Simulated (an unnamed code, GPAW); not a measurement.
**Energy-loss spectra of Ba3SnS (model structure) at finite momentum**

What would EELS show for Ba3SnS (model structure) at finite q? The structure is a model built here, which may or may not match a known phase. It was built so: All O replaced by S and Pb replaced by Sn in the Pm-3m structure of Ba3PbO. The cell is first relaxed with the unnamed code.

Main program and level: GPAW 26.7.0; DFT, revPBE, plane-wave PAW (GPAW data sets), scalar-relativistic, RPA, finite momentum transfer.

In doubt: too few empty bands were carried (step 2), so the values of those runs are not to be relied on.

**1. The structure**

The structure is cubic, space group Pm-3m (No. 221). Conventional cell: a = 5.642 Å, b = 5.642 Å, c = 5.642 Å, α = 90.00°, β = 90.00°, γ = 90.00°. Nearest to Ba lie 2 S at 2.82 Å. Nearest to Sn lie 12 Ba at 3.99 Å. Nearest to S lie 6 Ba at 2.82 Å. All O replaced by S and Pb replaced by Sn in the Pm-3m structure of Ba3PbO. Farther neighbours and most contacts between anions are not listed.

**2. Relaxation**

The structure was built or cut out here, so it is relaxed before any spectrum is computed.

This step: DFT, revPBE, plane-wave PAW, default files, scalar-relativistic, relaxation (unnamed code).

File input.yaml:

```yaml
crystal:
  lattice:
    - [5.64245298, 0.0, 0.0]
    - [0.0, 5.64245298, 0.0]
    - [0.0, 0.0, 5.64245298]
  atoms:
    - { symbol: Ba, position: [0.5, 0.5, 0.0] }
    - { symbol: Ba, position: [0.5, 0.0, 0.5] }
    - { symbol: Ba, position: [0.0, 0.5, 0.5] }
    - { symbol: Sn, position: [0.0, 0.0, 0.0] }
    - { symbol: S, position: [0.5, 0.5, 0.5] }
kpoints:
  mp_grid: { grid: [4, 4, 4] }
scf:
  occupations: { method: fermi_dirac, width: 0.05 }
hamiltonian:
  xc: revpbe
output:
  forces: true
  stress: true
relax:
  f_tol: 0.02
  max_steps: 50
  cell: {}
```

Command:

```
> dft run input.yaml --threads 1 --pin off --max-ram 4096MiB --backend cpu --events-out ev --progress --plain --runs-dir out
```

Numbers of over 12 decimals in the logs are rounded to 6 here.

Log:

```text
Engine: dft, aarch64-unknown-linux-gnu
Pseudopotentials: kind: paw
Pseudopotential: Ba, paw, valence charge 10, recommended cutoff 420 eV (normal), Ba.paw
Pseudopotential: Sn, paw, valence charge 14, recommended cutoff 420 eV (normal), Sn.paw
Pseudopotential: S, paw, valence charge 6, recommended cutoff 420 eV (normal), S.paw
Functional definition: revPBE
  parameter kappa = 1.245
[...]
F+E_penalty+E_count = -24809.35641886 eV   max|allowed force component| = 2.531e-30 eV/Å   (the final SCF, on the basis selected at the relaxed cell)
  cell:  # Å, volume = 222.2579 Å³
    - [6.057393, 0, 0]
    - [0, 6.057393, 0]
    - [0, 0, 6.057393]
  atoms:
    - { symbol: Ba, position: [0.5, 0.5, 0] }
    - { symbol: Ba, position: [0.5, 0, 0.5] }
    - { symbol: Ba, position: [0, 0.5, 0.5] }
    - { symbol: Sn, position: [0, 0, 0] }
    - { symbol: S, position: [0.5, 0.5, 0.5] }
[key lines of the parts left out:]
SCF converged after 6 iterations
Free energy (F): -24809.356419 eV
Fermi energy:    6.937392 eV
P = ⅓ Tr σ = 0.0121 GPa (0.121 kbar)
```

It took 32 s on 1 thread of Arm Neoverse V1, shared host; peak memory 0.47 GiB.

The steps of the relaxation:

```tsv
step	energy less that of the first step (eV)	largest force component (eV/Å)	pressure (GPa)	volume (Å³)
1	0.0000	0.0000	8.34	179.64
2	-0.8340	0.0000	2.04	207.21
3	-0.9174	0.0000	0.50	218.05
4	-0.9237	0.0000	0.05	221.82
5	-0.9238	0.0000	0.00	222.26
6*	-0.9257	0.0000	0.01	222.26
```

Relaxation steps marked * repeat the geometry before them on a plane-wave basis chosen anew for their cell, so energy and pressure can jump there.

The run keeps the 48 symmetry operations that it works with, so distortions that break them were not tested.

```tsv
conventional cell, symmetrised	before	after	change
a (Å)	5.642	6.057	+7.4 %
b (Å)	5.642	6.057	+7.4 %
c (Å)	5.642	6.057	+7.4 %
volume (Å³/atom)	35.93	44.45	+23.7 %
```

The relaxed structure:

```
Ba Sn S
1.0
     6.05739    0.00000    0.00000
     0.00000    6.05739    0.00000
     0.00000    0.00000    6.05739
Ba Sn S
3 1 1
Cartesian
  3.0287 3.0287 0.0000
  3.0287 0.0000 3.0287
  0.0000 3.0287 3.0287
  0.0000 0.0000 0.0000
  3.0287 3.0287 3.0287
```

The relaxation ends with a pressure of 0.01 GPa.

**3. Ground state**

First the ground state: is it a metal or has it a gap?

This step: DFT, revPBE, plane-wave PAW (GPAW data sets), scalar-relativistic, ground state (GPAW 26.7.0).

File gs.py:

```python
from ase import Atoms
from ase.dft.bandgap import bandgap
from gpaw import GPAW, PW, FermiDirac

atoms = Atoms(['Ba', 'Ba', 'Ba', 'Sn', 'S'],
              cell=[[6.05739323, 0.00000000, 0.00000000],
                    [0.00000000, 6.05739323, 0.00000000],
                    [0.00000000, 0.00000000, 6.05739323]],
              scaled_positions=[[0.50000000, 0.50000000, 1.00000000],
                                [0.50000000, 1.00000000, 0.50000000],
                                [0.00000000, 0.50000000, 0.50000000],
                                [1.00000000, 0.00000000, 0.00000000],
                                [0.50000000, 0.50000000, 0.50000000]],
              pbc=[True, True, True])
atoms.calc = GPAW(mode=PW(400), xc='revPBE', kpts={'size': (4, 4, 4), 'gamma': True},
                  occupations=FermiDirac(0.05), maxiter=150, txt='gs.txt')
print('energy (eV)', atoms.get_potential_energy())
print('Fermi level (eV)', atoms.calc.get_fermi_level())
print('valence electrons', atoms.calc.get_number_of_electrons())
print('gap (eV)', bandgap(atoms.calc, output=None)[0])
print('direct gap (eV)', bandgap(atoms.calc, direct=True, output=None)[0])
atoms.calc.write('gs.gpw')
```

Command:

```
> OMP_NUM_THREADS=1 python gs.py
```

Log:

```text
__  _  _
 | _ |_)|_||  |
 |__||  | ||/\| - 26.7.0

Versions:
  Python: 3.12.14
  ASE:    3.29.0
  Numpy:  2.5.5
  Scipy:  1.18.1
  Libxc:  7.0.0

Input parameters:
  mode=PW(ecut=400.0),
  kpts=MonkhorstPack(size=(4, 4, 4), gamma=True),
  maxiter=150,
  occupations=Occupations(name='fermi-dirac', width=0.05, fixmagmom=False),
  xc=XC(name='revPBE')

Diagonalizing LCAO Hamiltonian
Converting LCAO to pw mode
[...]
| band index |      eig [eV] | occ [0-2] |
|          0 |       -23.149 |     2.000 |
|        ... |               |           |
|         16 |        -8.189 |     2.000 |
|         17 |        -7.737 |     2.000 |
[...]
|         26 |         5.996 |     0.695 |
|         27 |         6.129 |     0.072 |

No gap
No difference between direct/indirect transitions

--- standard output ---
energy (eV) -17.582689
Fermi level (eV) 5.964330
valence electrons 50.0
gap (eV) 0.0
direct gap (eV) 0.0
[key lines of the parts left out:]
Converged in 11 steps
Free energy:     -17.584987
dipole moment: (-57.060570, -57.060570, -57.060570)  # |e|*Ang
```

This step gave:

| Quantity | Value |
| --- | --- |
| energy | -17.58 eV |
| Fermi energy | 5.964 eV |
| electrons | 50 |

There are states at the Fermi level within the smearing, so the occupations stay smeared.

**4. Bands for the response**

At the fixed density, many empty bands are solved on the mesh of the response, since the spectrum sums over them.

This step: DFT, revPBE, plane-wave PAW (GPAW data sets), scalar-relativistic, bands at fixed density (GPAW 26.7.0).

File nscf.py:

```python
from ase.dft.bandgap import bandgap
from gpaw import GPAW, FermiDirac

calc = GPAW('gs.gpw').fixed_density(kpts={'size': (6, 6, 6), 'gamma': True}, nbands=101, convergence={'bands': 95},
                                    occupations=FermiDirac(0.05), txt='nscf.txt')
print('gap (eV)', bandgap(calc, output=None)[0])
print('direct gap (eV)', bandgap(calc, direct=True, output=None)[0])
print('top band over the Fermi level (eV)', min(calc.get_eigenvalues(kpt=k)[94] for k in range(len(calc.get_ibz_k_points()))) - calc.get_fermi_level())
calc.write('full.gpw', mode='all')
```

Command:

```
> OMP_NUM_THREADS=1 python nscf.py
```

Log:

```text
Diagonalizing LCAO Hamiltonian
Converting LCAO to pw mode
convergence criteria:
- Maximum integral of absolute [eigenst]ate change: 4e-08 eV^2 / valence electron
maximum number of iterations: 150

SCF iterations
|iter     |      energy | eigst |  dens |
|iter:   1||             | +3.52 |       |
|iter:   2||             | +2.34 |       |
|iter:   3||             | +1.41 |       |
[...]
|iter:  24||             | -6.94 |       |
|iter:  25||             | -7.23 |       |
|iter:  26||             | -7.40c|       |
SCF steps: 26
  __  _  _
 | _ |_)|_||  |
 |__||  | ||/\| - 26.7.0

Versions:
  Python: 3.12.14
  ASE:    3.29.0
  Numpy:  2.5.5
  Scipy:  1.18.1
  Libxc:  7.0.0

Input parameters:
  mode=PW(ecut=400.0),
  convergence={'bands': 95},
  gpts=array([28, 28, 28]),
  kpts=MonkhorstPack(size=(6, 6, 6), gamma=True),
  maxiter=150,
  nbands=101,
  occupations=Occupations(name='fermi-dirac', width=0.05, fixmagmom=False),
  parallel={},
  xc=XC(name='revPBE')

--- standard output ---
gap (eV) 0.0
direct gap (eV) 0.0
top band over the Fermi level (eV) 19.655911
```

**5. Loss at finite momentum**

At finite momentum transfer the loss function −Im 1/ε shows plasmons and single-particle transitions.

This step: DFT, revPBE, plane-wave PAW (GPAW data sets), scalar-relativistic, RPA, finite momentum transfer (GPAW 26.7.0).

File eels.py:

```python
import numpy as np
from gpaw.response.df import DielectricFunction

df = DielectricFunction('full.gpw', frequencies={'type': 'nonlinear', 'domega0': 0.03, 'omega2': 8},
                        ecut=50,
                        eta=0.2,
                        nbands=95,
                        txt='df.txt')
for i, q_c in enumerate([[0.0000000000, 0.1666666667, 0.0000000000], [0.0000000000, 0.3333333333, 0.0000000000], [0.0000000000, 0.5000000000, 0.0000000000]]):
    df.get_eels_spectrum(xc='RPA', q_c=np.array(q_c), filename=f'eels_{i}.csv')
```

Command:

```
> OMP_NUM_THREADS=1 python eels.py
```

Log:

```text
Using integrator: PointIntegrator
NonLinearFrequencyDescriptor(from 0.000 to 49.845 eV, 465 points)
Nonperiodic BCs:  [False False False]
Using integrator: PointIntegrator
NonLinearFrequencyDescriptor(from 0.000 to 49.845 eV, 465 points)
Nonperiodic BCs:  [False False False]
Using integrator: PointIntegrator

Calculating chi0 body with:
    Ground state adapter containing:
    Number of spins: 1
    Number of kpoints: 216
    Number of irreducible kpoints: 20
    Number of completely occupied states: 22
    Number of partially occupied states: 31

    Linear response parametrization:
    q_c: [0.0, 0.1666666667, 0.0]
    Number of frequency points: 465
    Planewave cutoff: 50.0
    Number of bands: 95
    Number of planewaves: 179
    Broadening (eta): 0.2

Integrating chi0 body.

Symmetries of q_c:
    Direct symmetries (Uq -> q): 8
    Indirect symmetries (TUq -> q): 0
In total 8 allowed symmetries.

60 groups of equivalent kpoints. 72.222222% reduction.

Integral kind: spectral function
```

This step gave:

| Quantity | Value |
| --- | --- |
| centre of weight of the strongest loss peak in the window | 10.16 eV |

The loss function −Im 1/ε(q,E) has structure finer than the step of the table below, so its rows give means over 0.5 eV, whole bins alone (the curve runs from 0 to 19.6 eV). Peaks (eV: height): q = 0.17 Å⁻¹ 5.66: 0.666, 10.38: 1.37, 16.13: 0.565; q = 0.35 Å⁻¹ 6.18: 0.657, 10.17: 1.29, 11.56: 1.00, 16.03: 0.555; q = 0.52 Å⁻¹ 6.28: 0.584, 9.02: 0.845, 10.38: 0.879, 11.33: 0.904, 16.13: 0.486.

The momentum lies along (0.00, 1.00, 0.00); shown as far as the bands summed reach, 20 eV; sum at mesh points, not converged in k. Loss function −Im 1/ε(q,E) against energy loss; means over each step:

```tsv
energy loss (eV)	q = 0.17 Å⁻¹	q = 0.35 Å⁻¹	q = 0.52 Å⁻¹
0.5	0.0322	0.0218	0.0153
1.0	0.0530	0.0452	0.0378
1.5	0.0699	0.0635	0.0592
2.0	0.0927	0.0851	0.0808
2.5	0.124	0.124	0.123
3.0	0.168	0.165	0.159
3.5	0.208	0.181	0.167
4.0	0.225	0.192	0.174
4.5	0.285	0.250	0.221
5.0	0.419	0.360	0.309
5.5	0.610	0.537	0.468
6.0	0.583	0.635	0.538
6.5	0.401	0.557	0.540
7.0	0.331	0.470	0.467
7.5	0.416	0.427	0.475
8.0	0.636	0.524	0.557
8.5	0.771	0.770	0.669
9.0	1.09	0.785	0.825
9.5	1.10	0.874	0.818
10.0	1.13	1.17	0.769
10.5	1.28	1.10	0.816
11.0	1.07	0.866	0.793
11.5	0.988	0.957	0.884
12.0	0.656	0.700	0.703
12.5	0.473	0.523	0.560
13.0	0.376	0.427	0.465
13.5	0.326	0.354	0.341
14.0	0.282	0.271	0.295
14.5	0.312	0.299	0.301
15.0	0.356	0.335	0.322
15.5	0.453	0.436	0.414
16.0	0.546	0.533	0.471
16.5	0.519	0.493	0.460
17.0	0.484	0.473	0.454
17.5	0.507	0.495	0.466
18.0	0.492	0.477	0.438
18.5	0.469	0.463	0.437
19.0	0.416	0.421	0.424
```

**6. Loss with ALDA**

ALDA on top of RPA lets exchange and correlation respond too.

This step: DFT, revPBE, plane-wave PAW (GPAW data sets), scalar-relativistic, linear-response TDDFT with the ALDA kernel, finite momentum transfer (GPAW 26.7.0).

File eels.py:

```python
import numpy as np
from gpaw.response.df import DielectricFunction

df = DielectricFunction('full.gpw', frequencies={'type': 'nonlinear', 'domega0': 0.03, 'omega2': 8},
                        ecut=50,
                        eta=0.2,
                        nbands=95,
                        txt='df.txt')
for i, q_c in enumerate([[0.0000000000, 0.3333333333, 0.0000000000], [0.0000000000, 0.5000000000, 0.0000000000]]):
    df.get_eels_spectrum(xc='ALDA', q_c=np.array(q_c), filename=f'eels_{i}.csv')
```

Command:

```
> OMP_NUM_THREADS=1 python eels.py
```

Log:

```text
Using integrator: PointIntegrator
NonLinearFrequencyDescriptor(from 0.000 to 49.845 eV, 465 points)
Nonperiodic BCs:  [False False False]
Using integrator: PointIntegrator
NonLinearFrequencyDescriptor(from 0.000 to 49.845 eV, 465 points)
Nonperiodic BCs:  [False False False]
Using integrator: PointIntegrator

Calculating chi0 body with:
    Ground state adapter containing:
    Number of spins: 1
    Number of kpoints: 216
    Number of irreducible kpoints: 20
    Number of completely occupied states: 22
    Number of partially occupied states: 31

    Linear response parametrization:
    q_c: [0.0, 0.3333333333, 0.0]
    Number of frequency points: 465
    Planewave cutoff: 50.0
    Number of bands: 95
    Number of planewaves: 187
    Broadening (eta): 0.2

Integrating chi0 body.

Symmetries of q_c:
    Direct symmetries (Uq -> q): 8
    Indirect symmetries (TUq -> q): 0
In total 8 allowed symmetries.

60 groups of equivalent kpoints. 72.222222% reduction.

Integral kind: spectral function
```

This step gave:

| Property | Result |
| --- | --- |
| centre of weight of the strongest loss peak in the window | 10.10 eV |

The loss function −Im 1/ε(q,E) has structure finer than the step of the table below, so its rows give means over 0.5 eV, whole bins alone (the curve runs from 0 to 19.6 eV). Peaks (eV: height): q = 0.35 Å⁻¹ 6.12: 0.669, 10.10: 1.26, 11.48: 0.964, 16.03: 0.575; q = 0.52 Å⁻¹ 6.23: 0.628, 8.96: 0.906, 10.31: 0.842, 11.25: 0.901.

The momentum lies along (0.00, 1.00, 0.00); shown as far as the bands summed reach, 20 eV; sum at mesh points, not converged in k. Loss function −Im 1/ε(q,E) against energy loss; means over each step:

```tsv
energy loss (eV)	q = 0.35 Å⁻¹	q = 0.52 Å⁻¹
0.5	0.0217	0.0160
1.0	0.0446	0.0400
1.5	0.0618	0.0623
2.0	0.0840	0.0868
2.5	0.125	0.136
3.0	0.170	0.173
3.5	0.187	0.181
4.0	0.202	0.194
4.5	0.271	0.253
5.0	0.402	0.363
5.5	0.580	0.531
6.0	0.654	0.591
6.5	0.543	0.561
7.0	0.451	0.485
7.5	0.419	0.503
8.0	0.550	0.599
8.5	0.823	0.735
9.0	0.834	0.884
9.5	0.916	0.797
10.0	1.18	0.739
10.5	1.01	0.770
11.0	0.832	0.789
11.5	0.909	0.858
12.0	0.627	0.642
12.5	0.473	0.522
13.0	0.386	0.421
13.5	0.312	0.306
14.0	0.247	0.268
14.5	0.292	0.284
15.0	0.343	0.320
15.5	0.458	0.427
16.0	0.555	0.484
16.5	0.498	0.464
17.0	0.464	0.447
17.5	0.487	0.461
18.0	0.469	0.435
18.5	0.472	0.448
19.0	0.446	0.447
```

**7. Summary of results**

```
centre of weight of the strongest loss peak in the window (loss at finite momentum, q = 0.17 per Å) : 10.2 eV
centre of weight of the strongest loss peak in the window (loss with ALDA, q = 0.35 per Å)          : 10.1 eV
```

At q = 0.17 Å⁻¹ the loss function has distinct maxima near 5.7 eV, 9.2 eV, 10.4 eV and 16.1 eV. Heights and fine structure depend on the k-mesh and the broadening typed. Spin-orbit coupling is left out although heavy atoms are present. The window ends at 20 eV, and stronger loss can lie above it. 

[Machine, clock and banner lines and Python warnings are left out of the logs.]

[Logs are printed without paths, hosts, clocks, repeated set-up lines and the standing remarks that a program may print on its own settings, such as how far it seeks lower states.]

[Hosts, paths, dates, database ids (printed as entryN), source tags and the programs' standing remarks are cut or masked in the printed files.]
